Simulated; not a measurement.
# Magnetic state of CeIn5Rh from several starts, part 2 of 2

Aim: find out whether CeIn5Rh carries moments, and which collinear order costs least.

Plane-wave spin-polarised DFT; first run at PBE with U = 6 eV on Ce f; each input names its own settings.

So far, largest site moment (μB): step 2 (run 1 (ferro +)) 0.999.

In doubt: a part-filled 4f shell, where there is one, can sit in one of many states (steps 3, 4), so energies may not be the lowest and differences between runs may mislead; couplings from runs with rigid moments are approximate, which bears on exchange couplings and what follows from them; derivatives with an open 4f shell can jump between states (in some of the runs), which bears on exchange couplings and what follows from them.

## (3) Order 2, typed as antiferro q=(0,1/2,0) +−

Level of this step: PBE with U = 6 eV on Ce f; plane-wave spin-polarised DFT, collinear, default PAW files, self-consistent single point.

Wavevectors q are in fractions of the reciprocal vectors of the first cell as typed.

Opposed moments come next; the k mesh has the same density, so that energies compare.

The shells start from the occupation matrices of the lowest run so far, in the hope that the orders share one orbital state.

The cell is doubled to 14 atoms to hold this order.

input.yaml reads:

```yaml
crystal:
  lattice:
    - [4.69550091, 0.0, 0.0]
    - [0.0, 9.39100182, 0.0]
    - [0.0, 0.0, 7.5362368]
  atoms:
    - { symbol: Ce, position: [0.0, 0.0, 0.0], spin: 1.0 }
    - { symbol: Ce, position: [0.0, 0.5, 0.0], spin: -1.0 }
    - { symbol: In, position: [0.5, 0.25, 0.0] }
    - { symbol: In, position: [0.5, 0.75, 0.0] }
    - { symbol: In, position: [0.5, 0.0, 0.69518255] }
    - { symbol: In, position: [0.5, 0.5, 0.69518255] }
    - { symbol: In, position: [0.0, 0.25, 0.30481745] }
    - { symbol: In, position: [0.0, 0.75, 0.30481745] }
    - { symbol: In, position: [0.5, 0.0, 0.30481745] }
    - { symbol: In, position: [0.5, 0.5, 0.30481745] }
    - { symbol: In, position: [0.0, 0.25, 0.69518255] }
    - { symbol: In, position: [0.0, 0.75, 0.69518255] }
    - { symbol: Rh, position: [0.0, 0.0, 0.5] }
    - { symbol: Rh, position: [0.0, 0.5, 0.5] }
magnetization:
  spin_polarized: true
kpoints:
  mp_grid: { grid: [8, 4, 6] }
hamiltonian:
  xc: pbe
  hubbard:
    occupation_matrices:
      a0_more:
        matrix:
          - [0.0048, 0.0, 0.0, 0.0, 0.0, 0.0, 0.0]
          - [0.0, 0.0044, 0.0, 0.0, 0.0, 0.001, 0.0]
          - [0.0, 0.0, 0.0044, 0.0, 0.0, 0.0, -0.001]
          - [0.0, 0.0, 0.0, 0.9857, 0.0, 0.0, 0.0]
          - [0.0, 0.0, 0.0, 0.0, 0.0039, 0.0, 0.0]
          - [0.0, 0.001, 0.0, 0.0, 0.0, 0.0038, 0.0]
          - [0.0, 0.0, -0.001, 0.0, 0.0, 0.0, 0.0038]
      a0_less:
        matrix:
          - [0.0042, 0.0, 0.0, 0.0, 0.0, 0.0, 0.0]
          - [0.0, 0.004, 0.0, 0.0, 0.0, 0.0008, 0.0]
          - [0.0, 0.0, 0.004, 0.0, 0.0, 0.0, -0.0008]
          - [0.0, 0.0, 0.0, 0.005, 0.0, 0.0, 0.0]
          - [0.0, 0.0, 0.0, 0.0, 0.0036, 0.0, 0.0]
          - [0.0, 0.0008, 0.0, 0.0, 0.0, 0.0033, 0.0]
          - [0.0, 0.0, -0.0008, 0.0, 0.0, 0.0, 0.0033]
    sites:
      - { site: 0, l: f, u_eff: 6.0, starting_ns: [{ spin: up, occupation_matrix: a0_more }, { spin: down, occupation_matrix: a0_less }] }
      - { site: 1, l: f, u_eff: 6.0, starting_ns: [{ spin: up, occupation_matrix: a0_less }, { spin: down, occupation_matrix: a0_more }] }
scf:
  occupations: { method: fermi_dirac, width: 0.15 }
  lower_state_search: "off"
checkpoint:
  write: ground.run
  compress: false
  write_wavefunctions: false
  write_every: 100000
```

On the command line:

```sh
$ dft run input.yaml --threads 4 --pin off --max-ram 8192MiB --backend cpu --events-out ev --progress --plain --runs-dir out
```

Numbers of over 12 decimals in the logs are rounded to 6 here.

What it wrote:

```text
[...]
band count auto-derived: 117, from the close of a first SCF at 114 (N_el = 188.0; filled up to band 94; 114 by the electrons, moments and atoms)
[...]
Crystal: 14 atoms, lattice volume = 332.314 Å³
Basis set: ecut = 420 eV, 6509 PW (Γ)
Bands: 114, of which v1, the nominal top of the filled ones, is band 94 counted from 1 (93 counted from 0)
Symmetry: 8 space group operations
[...]
k-points: 60 of 192
[...]
Starting moments: Σ|m| = 2 μB on 2 of 14 sites
Starting magnetic order: antiferromagnet; a translation exchanges its spin sublattices: spin-degenerate at every k-point
[...]
SCF iter   1: F=—  HF=-81960.581013 eV  |F-HF|=—  |Δ(HF+E_count)|=         —  Δρ=9.81e-2 (↑9.81e-2 ↓9.81e-2)  dr2=3.45e2  dr2_m=1.10e0  M=0.000 μB ∫|m|=2.276 μB  β_m=1.00  ethr=3.10e-3  ⟨swp⟩=6.3  Hψ=24940  notcnv=0
[...]
SCF iter   6: F=—  HF=-81940.409686 eV  |F-HF|=—  |Δ(HF+E_count)|=   1.14e-1  Δρ=3.02e-3 (↑3.02e-3 ↓3.02e-3)  dr2=8.28e-2  dr2_m=6.48e-4  M=0.000 μB ∫|m|=2.231 μB  β_m=0.30  ethr=3.05e-4  ⟨swp⟩=3.4  Hψ=14511  notcnv=0  defer=1
[...]
spin-set hold released at iteration 6 (site moments contracting): the magnetisation degrees of freedom join the quasi-Newton model from the next iteration; the mixer history was flushed
SCF iter   7: F=—  HF=-81940.416405 eV  |F-HF|=—  |Δ(HF+E_count)|=   6.72e-3  Δρ=2.21e-3 (↑2.21e-3 ↓2.21e-3)  dr2=5.70e-2  dr2_m=1.93e-4  M=0.000 μB ∫|m|=2.231 μB  β_m=0.65  ethr=4.40e-5  ⟨swp⟩=2.0  Hψ=8312  notcnv=0
[...]
SCF iter  14: F=-81940.422638 eV  HF=-81940.422638 eV  |F-HF|=3.60e-8  |Δ(HF+E_count)|=   1.46e-7  Δρ=1.44e-6 (↑1.44e-6 ↓1.44e-6)  dr2=7.29e-8  dr2_m=2.31e-11  M=0.000 μB ∫|m|=2.230 μB  ethr=5.32e-11  ⟨swp⟩=7.8  Hψ=28639  notcnv=0
SCF 1, on 114 bands, converged in 14 iterations: F = -81940.422638 eV; the run's SCF on all bands comes behind
[...]
The result of the SCF on 114 bands, without forces or a stress, told ahead of the SCF on all bands, whose result is the run's:
SCF converged after 14 iterations
Magnetization: 0.0000 μB (94.0000 up, 94.0000 down)
Absolute magnetization: 2.1997 μB (∫|ρ↑−ρ↓|, with the PAW one-centre terms)
[...]
Per-site moments (μB) at R_I (Å): [(1.002172, 1.354920), (-1.002172, 1.354920), (-1.1217936076290851e-16, 1.354920), (1.0582941483710744e-16, 1.354920), (-0.00173397, 1.142826), (0.00173397, 1.142826), (-6.012608105481632e-17, 1.142826), (9.299546100636821e-17, 1.142826), (-0.00173397, 1.142826), (0.00173397, 1.142826), (-4.766701954850465e-17, 1.142826), (5.3082978148196853e-17, 1.142826), (0.00280656, 1.142826), (-0.00280656, 1.142826)]
Free energy (F): -81940.422638 eV
[...]
Internal energy: -81940.052673 eV  (E = F + TS)
E sigma→0 (E₀):  -81940.237655 eV
Entropy (-TS):   -0.369965 eV (-26.426 meV/atom)
Fermi energy:    12.611477 eV
[...]
--- Specified on-site occupations, and those of the state reported ---
  electrons in the specified blocks: 2.0764 specified, 2.0769 found
  site 0 (l=f) ↓: largest change of an orbital's occupation 0.0002; electrons 0.0274 specified, 0.0273 found; spectral distance 0.0002
  site 1 (l=f) ↑: largest change of an orbital's occupation 0.0002; electrons 0.0274 specified, 0.0273 found; spectral distance 0.0002
[...]
--- Band table (eV; the first three rows and the last of 120) ---
  k-point 0 ↑: bands = [... 90 lower, 11.9162, 13.1514, 13.1575, 13.2658, 13.5226, 13.7067, 13.9516, 14.0731, ... 16 higher]
  k-point 1 ↑: bands = [... 90 lower, 12.1885, 12.7505, 12.8670, 13.0604, 13.0647, 13.3661, 14.2123, 14.3345, ... 16 higher]
  k-point 2 ↑: bands = [... 90 lower, 11.8673, 12.2848, 12.5860, 12.9122, 12.9437, 12.9459, 13.4902, 13.8883, ... 16 higher]
  k-point 59 ↓: bands = [... 90 lower, 11.1497, 11.2837, 11.2952, 12.1005, 12.1336, 12.9286, 12.9909, 13.3545, ... 16 higher]
Bands: 117, of which v1, the nominal top of the filled ones, is band 94 counted from 1 (93 counted from 0)
[...]
Starting moments: Σ|m| = 2 μB on 2 of 14 sites; this step starts from the density that it was given
iter 1 solved again at ethr=5.36e-8 eV; its pass at ethr=3.10e-3 eV (dr2=1.01e-4 eV) is discarded
[...]
SCF iter   2: F=-81940.422638 eV  HF=-81940.422638 eV  |F-HF|=5.95e-9  |Δ(HF+E_count)|=   7.65e-8  Δρ=9.78e-7 (↑9.78e-7 ↓9.78e-7)  dr2=3.31e-8  dr2_m=2.16e-11  M=0.000 μB ∫|m|=2.230 μB  ethr=3.84e-11  ⟨swp⟩=9.1  Hψ=27904  notcnv=0
SCF 2 converged in 2 iterations: F = -81940.422638 eV  dr2 = 3.31e-8
SCF converged after 16 iterations (14 of them on 114 bands)
Magnetization: 0.0000 μB (94.0000 up, 94.0000 down)
Absolute magnetization: 2.1997 μB (∫|ρ↑−ρ↓|, with the PAW one-centre terms)
[...]
Per-site moments (μB) at R_I (Å): [(1.002173, 1.354920), (-1.002173, 1.354920), (-6.661465340058013e-17, 1.354920), (6.026471320303365e-17, 1.354920), (-0.00173396, 1.142826), (0.00173396, 1.142826), (7.487249261628371e-17, 1.142826), (-5.0983281568557465e-17, 1.142826), (-0.00173396, 1.142826), (0.00173396, 1.142826), (1.0821604505218148e-16, 1.142826), (-6.413534741978733e-17, 1.142826), (0.00280656, 1.142826), (-0.00280656, 1.142826)]
Free energy (F): -81940.422638 eV
[...]
Internal energy: -81940.052671 eV  (E = F + TS)
E sigma→0 (E₀):  -81940.237654 eV
Entropy (-TS):   -0.369966 eV (-26.426 meV/atom)
Fermi energy:    12.611482 eV
[...]
--- Specified on-site occupations, and those of the state reported ---
  electrons in the specified blocks: 2.0764 specified, 2.0769 found
[...]
--- Band table (eV; the first three rows and the last of 120) ---
  k-point 0 ↑: bands = [... 90 lower, 11.9162, 13.1514, 13.1575, 13.2658, 13.5226, 13.7067, 13.9517, 14.0731, ... 19 higher]
  k-point 1 ↑: bands = [... 90 lower, 12.1885, 12.7505, 12.8670, 13.0604, 13.0647, 13.3661, 14.2123, 14.3345, ... 19 higher]
  k-point 2 ↑: bands = [... 90 lower, 11.8673, 12.2848, 12.5860, 12.9122, 12.9437, 12.9459, 13.4902, 13.8883, ... 19 higher]
  k-point 59 ↓: bands = [... 90 lower, 11.1497, 11.2837, 11.2952, 12.1005, 12.1336, 12.9286, 12.9909, 13.3545, ... 19 higher]
Occupation matrices written to <dir>
```

Elapsed: 91 s, on 4 threads of Arm Neoverse V2, shared host; peak memory 3.9 GiB; 6 min of CPU time.

Site moment by atom:

```csv
atom,site moment (μB)
Ce1,1.00
Ce2,-1.00
In3,0.00
In4,0.00
In5,0.00
In6,0.00
In7,0.00
In8,0.00
In9,0.00
In10,0.00
In11,0.00
In12,0.00
Rh13,0.00
Rh14,0.00
```

The run ends antiferromagnetic, with moments up to 1.00 μB, 0.0550 meV an atom above the first run in free energy.

## (4) Order 3, typed as antiferro q=(1/2,1/2,0) +−

The density is converged from the given moments; the state reached depends on that start.

To compare like with like, the orbital state of the lowest run so far is carried over.

This order needs a doubled cell of 14 atoms.

This run holds the same structure in another cell (a 4.696 → 9.391 Å, b 9.391 → 6.640 Å, γ 90.0 → 45.0°).

input.yaml, the sections that differ from step 3:

```yaml
crystal:
  lattice:
    - [9.39100182, 0.0, 0.0]
    - [4.69550091, 4.69550091, 0.0]
    - [0.0, 0.0, 7.5362368]
  atoms:
    - { symbol: Ce, position: [0.0, 0.0, 0.0], spin: 1.0 }
    - { symbol: Ce, position: [0.5, 0.0, 0.0], spin: -1.0 }
    - { symbol: In, position: [0.0, 0.5, 0.0] }
    - { symbol: In, position: [0.5, 0.5, 0.0] }
    - { symbol: In, position: [0.25, 0.0, 0.69518255] }
    - { symbol: In, position: [0.75, 0.0, 0.69518255] }
    - { symbol: In, position: [0.75, 0.5, 0.30481745] }
    - { symbol: In, position: [0.25, 0.5, 0.30481745] }
    - { symbol: In, position: [0.25, 0.0, 0.30481745] }
    - { symbol: In, position: [0.75, 0.0, 0.30481745] }
    - { symbol: In, position: [0.75, 0.5, 0.69518255] }
    - { symbol: In, position: [0.25, 0.5, 0.69518255] }
    - { symbol: Rh, position: [0.0, 0.0, 0.5] }
    - { symbol: Rh, position: [0.5, 0.0, 0.5] }
kpoints:
  mp_grid: { grid: [4, 8, 6] }
# magnetization, hamiltonian, scf, checkpoint: as in step 3
```

What it wrote:

```text
[...]
Crystal: 14 atoms, lattice volume = 332.314 Å³
Basis set: ecut = 420 eV, 6513 PW (Γ)
Bands: 114, of which v1, the nominal top of the filled ones, is band 94 counted from 1 (93 counted from 0)
Symmetry: 16 space group operations
[...]
k-points: 36 of 192
[...]
Starting moments: Σ|m| = 2 μB on 2 of 14 sites
[...]
k-point 1 ↑: bands = [... 90 lower, 11.0492, 11.4070, 11.4070, 12.1932, 12.8670, 12.9243, 13.0622, 13.0622, ... 19 higher]
  k-point 2 ↑: bands = [... 90 lower, 11.2077, 11.5891, 11.5891, 11.8673, 12.5978, 12.9434, 12.9434, 13.1539, ... 19 higher]
  k-point 35 ↓: bands = [... 90 lower, 11.3195, 12.2066, 12.2080, 12.9969, 13.0280, 13.0745, 13.2111, 13.6843, ... 19 higher]
Occupation matrices written to <dir>
[key lines of the parts left out:]
SCF converged after 16 iterations (14 of them on 114 bands)
Magnetization: 0.0000 μB (94.0000 up, 94.0000 down)
Free energy (F): -81940.422219 eV
Fermi energy:    12.611928 eV
```

Run time: 57 s. Hardware: 4 threads; peak memory 2.8 GiB.

Site moment by atom:

```csv
atom,site moment (μB)
Ce1,1.00
Ce2,-1.00
In3,0.00
In4,0.00
In5,0.00
In6,0.00
In7,0.00
In8,0.00
In9,0.00
In10,0.00
In11,0.00
In12,0.00
Rh13,0.01
Rh14,-0.01
```

The run ends antiferromagnetic, with moments up to 1.00 μB, 0.0849 meV an atom above the first run in free energy.

## (5) Energies of the orders

Lowest of the starts tried; no proof of the ground state. Ranking, by row:

```csv
typed order,final state,order kept,energy over the lowest (meV an atom),energy (meV a magnetic atom),largest moment (μB),net moment (μB a cell),atoms
ferro +,ferromagnetic,yes,0,0,0.999,1.012,7
"antiferro q=(0,1/2,0) +-",antiferromagnetic,yes,0.055,0.385,1.002,0,14
"antiferro q=(1/2,1/2,0) +-",antiferromagnetic,yes,0.085,0.594,1.004,0,14
```

## (6) Against a Heisenberg model

Couplings from a run on the lowest state (rigid moments), the nearest shells, then any above a tenth of the largest J:

```csv
pair,distance (Å),mean J (meV),range within the shell (meV)
Ce–Ce,4.70,0.109,0
Ce–Ce,6.64,0.00628,0
Ce–Ce,7.54,-0.102,0
Ce–Ce,8.88,-0.0151,0
Ce–Ce,9.39,0.00961,0
```

With E = −Σ J e·e over ordered pairs, summed pair by pair out to 10.04 Å, the orders cost (meV a magnetic atom):

```csv
typed order,self-consistent,from the couplings
ferro +,0.0,0.0
"antiferro q=(0,1/2,0) +-",0.4,0.4
"antiferro q=(1/2,1/2,0) +-",0.6,0.6
```

## (7) Summary of results

```yaml
lowest_state_found: ferromagnetic (typed ferro +)
largest_site_moment_in_that_state: 0.999 μB
net_moment_a_cell_in_that_state: 1.01 μB
next_state: antiferromagnetic, 0.385 meV a magnetic atom higher
```

Of the runs that finished, the ferromagnetic state from the start «ferro +» lies lowest, with moments up to 0.999 μB, 0.38 meV a magnetic atom below the next, an antiferromagnetic state. The two lowest states lie so close that the mesh, the functional or spin–orbit coupling could swap them. The moments on Ce change by no more than 1 % between the orders, so they keep their size. A coupling run on the lowest state with moments reads a negative rotation (-0.69 meV a cell at q = (0.00, 0.00, -0.50) of its cell, a point of a coarse mesh), so another order, collinear or not, may lie lower; for orders in the ranking the self-consistent energies outweigh this reading. The couplings rank the orders as the self-consistent runs do; the largest miss is 0.0330 meV, on an order at 0.594 meV.

What this leaves open: Only free energies at a smearing of 0.15 eV are compared; with states at the Fermi level the differences shift at zero width. Only 3 distinct end states were reached, which is no proof of the ground state: further patterns and wavevectors are not in the ranking. The cell is a computed entry of a database, at its computed volume; whether it is the phase that this substance takes at low temperature was not checked, so the results belong to this structure alone. Compounds of Ce, Sm and Yb can be of mixed valence; a U then imposes a local moment that the real crystal need not have. Open f shells have many stationary orbital fillings and no spin–orbit coupling acts here, so the state need not be the lowest and spin-only moments miss the orbital part.

[Logs and program files are shortened in this print: banners, set-up blocks, solver, clock and traceback lines can be left out without a mark of their own.]

[Logs are printed without paths, hosts, clocks, repeated set-up lines and the standing remarks that a program may print on its own settings, such as how far it seeks lower states.]

[Hosts, paths, dates, database ids (printed as entryN), source tags and the programs' standing remarks are cut or masked in the printed files.]

[Where a cell is said to come from a database of computed structures, the database is the Materials Project.]
